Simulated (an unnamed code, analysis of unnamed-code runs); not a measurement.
# A defect in a sheet: As_O (site 2) in monolayer As2O3, part 2 of 3

We look for the structure, spin, formation energy and gap states of neutral As_O (site 2) in monolayer As2O3. Model: a cell of 60 host atoms with 1 O taken out and 1 As put in.

unnamed code; plane-wave PAW DFT, PBE; supercells relaxed in a periodic cell with vacuum, the primitive cell and the final single points with the Coulomb interaction cut along the normal.

So far, gap on the k-mesh (eV): step 4 (band edges against the vacuum level) 3.98.

### 5. Relaxing the neutral defect

Level of this step: plane-wave PAW DFT, PBE, fully periodic cell with vacuum; relaxation of a defect in a monolayer at fixed charge, a uniform background where charged (unnamed code).

Atoms start from random displacements, so no symmetry is imposed. The relaxation runs in a plain periodic cell, 16 Å high against 31 Å with the cut-off, with 14 Å between the perfect sheet and its image; that is cheaper, but a defect with a dipole feels the field of its images there. The electron count is odd, and the moment is held at 1 μB.

File q0_M1.relax/input.yaml:

```yaml
crystal:
  lattice:
    - [16.76885073, 0.0, 0.0]
    - [0.0, 14.11410826, 0.0]
    - [0.0, 0.0, 16.0]
  atoms:
    - { symbol: As, position: [0.00417399, 0.00159969, 0.43336031] }
    - { symbol: As, position: [0.4578637, 0.16826636, 0.56663969] }
    - { symbol: As, position: [0.1723828, 0.3181694, 0.53009401] }
    - { symbol: As, position: [0.28965489, 0.15150274, 0.46990599] }
    - { symbol: O, position: [0.46694556, 0.21812698, 0.46111993] }
    - { symbol: O, position: [0.49509213, 0.05146031, 0.53888007] }
    - { symbol: O, position: [0.10986156, 0.31475482, 0.43611059] }
    - { symbol: O, position: [0.35217613, 0.14808815, 0.56388941] }
    - { symbol: O, position: [0.2606269, 0.27518911, 0.47596601] }
    - { symbol: O, position: [0.20141079, 0.10852245, 0.52403399] }
    - { symbol: As, position: [0.00417399, 0.33493302, 0.43336031] }
    - { symbol: As, position: [0.4578637, 0.50159969, 0.56663969] }
    - { symbol: As, position: [0.1723828, 0.65150274, 0.53009401] }
    - { symbol: As, position: [0.28965489, 0.48483607, 0.46990599] }
    - { symbol: O, position: [0.46694556, 0.55146031, 0.46111993] }
    - { symbol: O, position: [0.49509213, 0.38479364, 0.53888007] }
    - { symbol: O, position: [0.10986156, 0.64808815, 0.43611059] }
    - { symbol: As, position: [0.35217613, 0.48142148, 0.56388941] }
    - { symbol: O, position: [0.2606269, 0.60852245, 0.47596601] }
    - { symbol: O, position: [0.20141079, 0.44185578, 0.52403399] }
    - { symbol: As, position: [0.00417399, 0.66826636, 0.43336031] }
    - { symbol: As, position: [0.4578637, 0.83493302, 0.56663969] }
    - { symbol: As, position: [0.1723828, 0.98483607, 0.53009401] }
    - { symbol: As, position: [0.28965489, 0.8181694, 0.46990599] }
    - { symbol: O, position: [0.46694556, 0.88479364, 0.46111993] }
    - { symbol: O, position: [0.49509213, 0.71812698, 0.53888007] }
    - { symbol: O, position: [0.10986156, 0.98142148, 0.43611059] }
    - { symbol: O, position: [0.35217613, 0.81475482, 0.56388941] }
    - { symbol: O, position: [0.2606269, 0.94185578, 0.47596601] }
    - { symbol: O, position: [0.20141079, 0.77518911, 0.52403399] }
    - { symbol: As, position: [0.50417399, 0.00159969, 0.43336031] }
    - { symbol: As, position: [0.9578637, 0.16826636, 0.56663969] }
    - { symbol: As, position: [0.6723828, 0.3181694, 0.53009401] }
    - { symbol: As, position: [0.78965489, 0.15150274, 0.46990599] }
    - { symbol: O, position: [0.96694556, 0.21812698, 0.46111993] }
    - { symbol: O, position: [0.99509213, 0.05146031, 0.53888007] }
    - { symbol: O, position: [0.60986156, 0.31475482, 0.43611059] }
    - { symbol: O, position: [0.85217613, 0.14808815, 0.56388941] }
    - { symbol: O, position: [0.7606269, 0.27518911, 0.47596601] }
    - { symbol: O, position: [0.70141079, 0.10852245, 0.52403399] }
    - { symbol: As, position: [0.50417399, 0.33493302, 0.43336031] }
    - { symbol: As, position: [0.9578637, 0.50159969, 0.56663969] }
    - { symbol: As, position: [0.6723828, 0.65150274, 0.53009401] }
    - { symbol: As, position: [0.78965489, 0.48483607, 0.46990599] }
    - { symbol: O, position: [0.96694556, 0.55146031, 0.46111993] }
    - { symbol: O, position: [0.99509213, 0.38479364, 0.53888007] }
    - { symbol: O, position: [0.60986156, 0.64808815, 0.43611059] }
    - { symbol: O, position: [0.85217613, 0.48142148, 0.56388941] }
    - { symbol: O, position: [0.7606269, 0.60852245, 0.47596601] }
    - { symbol: O, position: [0.70141079, 0.44185578, 0.52403399] }
    - { symbol: As, position: [0.50417399, 0.66826636, 0.43336031] }
    - { symbol: As, position: [0.9578637, 0.83493302, 0.56663969] }
    - { symbol: As, position: [0.6723828, 0.98483607, 0.53009401] }
    - { symbol: As, position: [0.78965489, 0.8181694, 0.46990599] }
    - { symbol: O, position: [0.96694556, 0.88479364, 0.46111993] }
    - { symbol: O, position: [0.99509213, 0.71812698, 0.53888007] }
    - { symbol: O, position: [0.60986156, 0.98142148, 0.43611059] }
    - { symbol: O, position: [0.85217613, 0.81475482, 0.56388941] }
    - { symbol: O, position: [0.7606269, 0.94185578, 0.47596601] }
    - { symbol: O, position: [0.70141079, 0.77518911, 0.52403399] }
basis:
  ecutwfc: 420
  xc_grid: 2
hamiltonian:
  xc: pbe
kpoints:
  mp_grid: { grid: [1, 1, 1] }
magnetization:
  spin_polarized: true
  initial_magnetization: 1
  spin_locking: { lock_magnetization: hard }
scf:
  occupations: { method: fixed }
  max_iter: 60
output:
  forces: true
relax:
  f_tol: 0.02
  max_steps: 80
  random_displacement: { amplitude: 0.05, seed: 5566 }
```

Launch:

```
$ dft run input.yaml --threads 8 --pin off --max-ram 13189MiB --backend cpu --events-out ev --progress --plain --runs-dir out
```

Numbers of over 12 decimals in the logs are rounded to 6 here.

The log of the run:

```text
[...]
Crystal: 60 atoms, lattice volume = 3786.838 Å³
Basis set: ecut = 420 eV, 73979 PW (Γ), exchange–correlation on 240×192×216 points (8 copies of the dense FFT grid, shifted against one another)
Bands: 353, of which v1, the nominal top of the filled ones, is band 293 counted from 1 (292 counted from 0)
Symmetry: 1 space group operations
k-points: 1
[...]
Starting moments: Σ|m| = 1 μB on 60 of 60 sites
[...]
SCF iter   1: F=—  HF=-141288.917268 eV  |F-HF|=—  |Δ(HF+E_count)|=         —  Δρ=3.66e-2 (↑3.61e-2 ↓3.66e-2)  dr2=2.04e2  dr2_m=1.03e-1  M=1.000 μB ∫|m|=1.094 μB  β_m=0.30  ethr=3.10e-3  ⟨swp⟩=4.0  Hψ=2488  notcnv=0  defer=112
[...]
spin=Collinear: Resta preconditioning applied to the charge; magnetization (m = ρ↑ − ρ↓) channel mixes plain (no charge-response kernel on spin).
SCF iter   2: F=—  HF=-141236.406986 eV  |F-HF|=—  |Δ(HF+E_count)|=    5.25e1  Δρ=1.15e-2 (↑1.14e-2 ↓1.15e-2)  dr2=1.50e1  dr2_m=4.64e-2  M=1.000 μB ∫|m|=1.075 μB  β_m=0.34  ethr=3.10e-3  ⟨swp⟩=3.0  Hψ=1149  notcnv=0  defer=105
[...]
SCF iter  12: F=-141233.273082 eV  HF=-141233.273082 eV  |F-HF|=6.88e-8  |Δ(HF+E_count)|=   4.92e-7  Δρ=1.39e-6 (↑1.25e-6 ↓1.39e-6)  dr2=1.29e-7  dr2_m=2.50e-8  M=1.000 μB ∫|m|=1.092 μB  ethr=9.83e-11  ⟨swp⟩=3.0  Hψ=1863  notcnv=0
SCF 1 converged in 12 iterations: F = -141233.273082 eV  dr2 = 1.29e-7
[...]
relax step   1: F+E_penalty+E_count = -141233.27308219 eV  Δ(F+E_penalty+E_count) = +0.000e0 eV  max|allowed force component| = 2.192e1 eV/Å  Δτ_max = 0.0000 Å  (12 SCF iters, dr2 threshold 1.00e-5 eV, accepted)
[...]
relax step   2: F+E_penalty+E_count = -141241.46761562 eV  Δ(F+E_penalty+E_count) = -8.195e0 eV  max|allowed force component| = 7.652e0 eV/Å  Δτ_max = 0.1948 Å  (9 SCF iters, dr2 threshold 1.00e-4 eV, accepted)
relax step   3: F+E_penalty+E_count = -141243.97258486 eV  Δ(F+E_penalty+E_count) = -2.505e0 eV  max|allowed force component| = 2.412e0 eV/Å  Δτ_max = 0.1966 Å  (9 SCF iters, dr2 threshold 1.00e-4 eV, accepted)
relax step   4: F+E_penalty+E_count = -141244.64831669 eV  Δ(F+E_penalty+E_count) = -6.757e-1 eV  max|allowed force component| = 1.119e0 eV/Å  Δτ_max = 0.1945 Å  (8 SCF iters, dr2 threshold 1.00e-4 eV, accepted)
relax step   5: F+E_penalty+E_count = -141244.81402925 eV  Δ(F+E_penalty+E_count) = -1.657e-1 eV  max|allowed force component| = 4.211e-1 eV/Å  Δτ_max = 0.1947 Å  (8 SCF iters, dr2 threshold 1.00e-4 eV, accepted)
relax step   6: F+E_penalty+E_count = -141244.88271203 eV  Δ(F+E_penalty+E_count) = -6.868e-2 eV  max|allowed force component| = 4.739e-1 eV/Å  Δτ_max = 0.2000 Å  (9 SCF iters, dr2 threshold 2.51e-5 eV, accepted)
relax step   7: F+E_penalty+E_count = -141244.91454315 eV  Δ(F+E_penalty+E_count) = -3.183e-2 eV  max|allowed force component| = 1.885e-1 eV/Å  Δτ_max = 0.2000 Å  (9 SCF iters, dr2 threshold 3.18e-5 eV, accepted)
relax step   8: F+E_penalty+E_count = -141244.92405233 eV  Δ(F+E_penalty+E_count) = -9.509e-3 eV  max|allowed force component| = 5.373e-2 eV/Å  Δτ_max = 0.1059 Å  (9 SCF iters, dr2 threshold 5.62e-6 eV, accepted)
relax step   9: F+E_penalty+E_count = -141244.92830639 eV  Δ(F+E_penalty+E_count) = -4.254e-3 eV  max|allowed force component| = 1.975e-2 eV/Å  Δτ_max = 0.0512 Å  (11 SCF iters, accepted)
relax step  10: F+E_penalty+E_count = -141244.93105932 eV  Δ(F+E_penalty+E_count) = -2.753e-3 eV  max|allowed force component| = 2.423e-2 eV/Å  Δτ_max = 0.0646 Å  (12 SCF iters, accepted)
relax step  11: F+E_penalty+E_count = -141244.93226927 eV  Δ(F+E_penalty+E_count) = -1.210e-3 eV  max|allowed force component| = 2.780e-2 eV/Å  Δτ_max = 0.0480 Å  (11 SCF iters, accepted)
relax step  12: F+E_penalty+E_count = -141244.93330718 eV  Δ(F+E_penalty+E_count) = -1.038e-3 eV  max|allowed force component| = 2.280e-2 eV/Å  Δτ_max = 0.0427 Å  (10 SCF iters, dr2 threshold 7.73e-7 eV, accepted)
relax step  13: F+E_penalty+E_count = -141244.93035425 eV  Δ(F+E_penalty+E_count) = +2.953e-3 eV  max|allowed force component| = 1.385e-1 eV/Å  Δτ_max = 0.0913 Å  (11 SCF iters, rejected (line search))
relax step  14: F+E_penalty+E_count = -141244.93413214 eV  Δ(F+E_penalty+E_count) = -8.250e-4 eV  max|allowed force component| = 4.511e-2 eV/Å  Δτ_max = 0.0447 Å  (11 SCF iters, accepted)
relax step  15: F+E_penalty+E_count = -141244.93473753 eV  Δ(F+E_penalty+E_count) = -6.054e-4 eV  max|allowed force component| = 3.073e-2 eV/Å  Δτ_max = 0.0593 Å  (9 SCF iters, dr2 threshold 1.37e-6 eV, accepted)
relax step  16: F+E_penalty+E_count = -141244.93518398 eV  Δ(F+E_penalty+E_count) = -4.465e-4 eV  max|allowed force component| = 1.446e-2 eV/Å  Δτ_max = 0.0141 Å  (8 SCF iters, dr2 threshold 4.38e-7 eV, accepted)
[...]
relax step  17: F+E_penalty+E_count = -141244.93518399 eV  Δ(F+E_penalty+E_count) = -1.144e-8 eV  max|allowed force component| = 1.446e-2 eV/Å  Δτ_max = 0.0000 Å  (3 SCF iters, accepted)
SCF converged after 3 iterations
Magnetization: 1.0000 μB (293.0000 up, 292.0000 down)
Absolute magnetization: 1.1267 μB (∫|ρ↑−ρ↓|, with the PAW one-centre terms)
[...]
Per-site moments (μB) at R_I (Å): [(4.947415865582629e-7, 0.740305), (3.3889127331804606e-5, 0.740764), (-0.000121113, 0.745111), [... 57 left out ...]
Free energy (F): -141244.935184 eV
[...]
Internal energy: -141244.935184 eV  (E = F + TS)
E sigma→0 (E₀):  -141244.935184 eV
Fermi energy:    -2.737192 (↑ -2.855200, ↓ -2.737192) eV
[...]
--- Forces (eV/Å), atoms counted from 1 ---
  atom   1  As    -0.00023606     0.00322294     0.00126155
  atom   2  As     0.00945969     0.00715266     0.00247946
  atom   3  As     0.00202640    -0.00107682     0.00554929
  [... 5 atoms left out ...]
  atom   9  O      0.00226103     0.00795771     0.00660043
  [... 2 atoms left out ...]
  atom  12  As    -0.01446046     0.00735638    -0.00192996
  [... 1 atom left out ...]
  atom  14  As     0.00393199    -0.00651233    -0.01022908
  atom  15  O     -0.00019388    -0.00295241     0.00080706
  atom  16  O      0.00422923    -0.01325797     0.00052666
  [... 1 atom left out ...]
  atom  18  As     0.00016086    -0.00159477     0.00700744
  atom  19  O      0.00824612     0.00255427    -0.00202101
  atom  20  O      0.00153331     0.00593840     0.00268432
  [... 20 atoms left out ...]
  atom  41  As    -0.00256065     0.00380791     0.00604049
  [... 19 atoms left out ...]
  max |Σ_I F_I| component: 8.40e-6 eV/Å
--- Relaxed structure (17 steps of the walk, 16 accepted, 0 SCFs on fresh bases) ---
  F+E_penalty+E_count = -141244.93518399 eV   max|allowed force component| = 1.446e-2 eV/Å
  atoms:
    - { symbol: As, position: [0.008010, 0.004912, 0.427414] }
    - { symbol: As, position: [0.459659, 0.167030, 0.569345] }
    - { symbol: As, position: [0.167232, 0.312672, 0.543796] }
    [... 5 atoms left out ...]
    - { symbol: O, position: [0.261386, 0.271513, 0.500920] }
    [... 2 atoms left out ...]
    - { symbol: As, position: [0.491471, 0.508821, 0.578740] }
    [... 1 atom left out ...]
    - { symbol: As, position: [0.291812, 0.479412, 0.500186] }
    - { symbol: O, position: [0.462230, 0.558110, 0.476141] }
    - { symbol: O, position: [0.493731, 0.384391, 0.545997] }
    [... 1 atom left out ...]
    - { symbol: As, position: [0.354773, 0.504874, 0.640942] }
    - { symbol: O, position: [0.256809, 0.600860, 0.485317] }
    - { symbol: O, position: [0.197311, 0.435549, 0.545320] }
    [... 20 atoms left out ...]
    - { symbol: As, position: [0.497710, 0.339348, 0.438659] }
    [... 19 atoms left out ...]
```

The job ended after 17 min (8 threads of Arm Neoverse N1, shared host; peak memory 6.3 GiB; 2.1 h of CPU time).

In the next tables energies count from the displaced start, and moves from the positions in the input.

Relaxation path:

```
step  energy less that of the first step (eV)  largest force component (eV/Å)
   1                                   0.0000                         21.9250
   2                                  -8.1945                          7.6519
   3                                 -10.6995                          2.4123
   4                                 -11.3752                          1.1186
   5                                 -11.5409                          0.4211
   6                                 -11.6096                          0.4739
   7                                 -11.6415                          0.1885
   8                                 -11.6510                          0.0537
   9                                 -11.6552                          0.0198
  10                                 -11.6580                          0.0242
  11                                 -11.6592                          0.0278
  12                                 -11.6602                          0.0228
  13                                 -11.6573                          0.1385
  14                                 -11.6610                          0.0451
  15                                 -11.6617                          0.0307
  16                                 -11.6621                          0.0145
  17                                 -11.6621                          0.0145
```

Relaxation step 13 was tried and not accepted.

The atoms that moved most (Å, from the sites as typed, ahead of the random displacement, the mean shift of all atoms taken out):

```
atom      dx      dy      dz  length
As18   0.047   0.330   1.226   1.270
As12   0.567   0.101   0.187   0.605
As14   0.039  -0.078   0.478   0.485
  O9   0.016  -0.053   0.392   0.396
 O20  -0.066  -0.090   0.334   0.352
 O40  -0.036  -0.013  -0.342   0.344
 O39  -0.059  -0.003  -0.282   0.288
 O59  -0.002  -0.016  -0.283   0.283
```

The atoms nearest to the centre after the run:

```
atom  distance (Å)
As18         1.265
As14         1.458
As12         2.368
 O15         2.566
 O19         2.669
 O20         2.703
 O16         2.738
  O9         3.476
```

With the common shift of the atoms taken out, the largest displacement is 1.27 Å, and the sheet with its defect is 1.28 Å thicker than the perfect one.

(Continued in part 3 of 3.)

[Logs are printed without paths, hosts, clocks, repeated set-up lines and the standing remarks that a program may print on its own settings, such as how far it seeks lower states.]

[Hosts, paths, dates, database ids (printed as entryN), source tags and the programs' standing remarks are cut or masked in the printed files.]

[Maps of the electrostatic potential energy from the unnamed code leave out the sawtooth potential of an applied field or a dipole correction, so their vacuum need not be flat.]
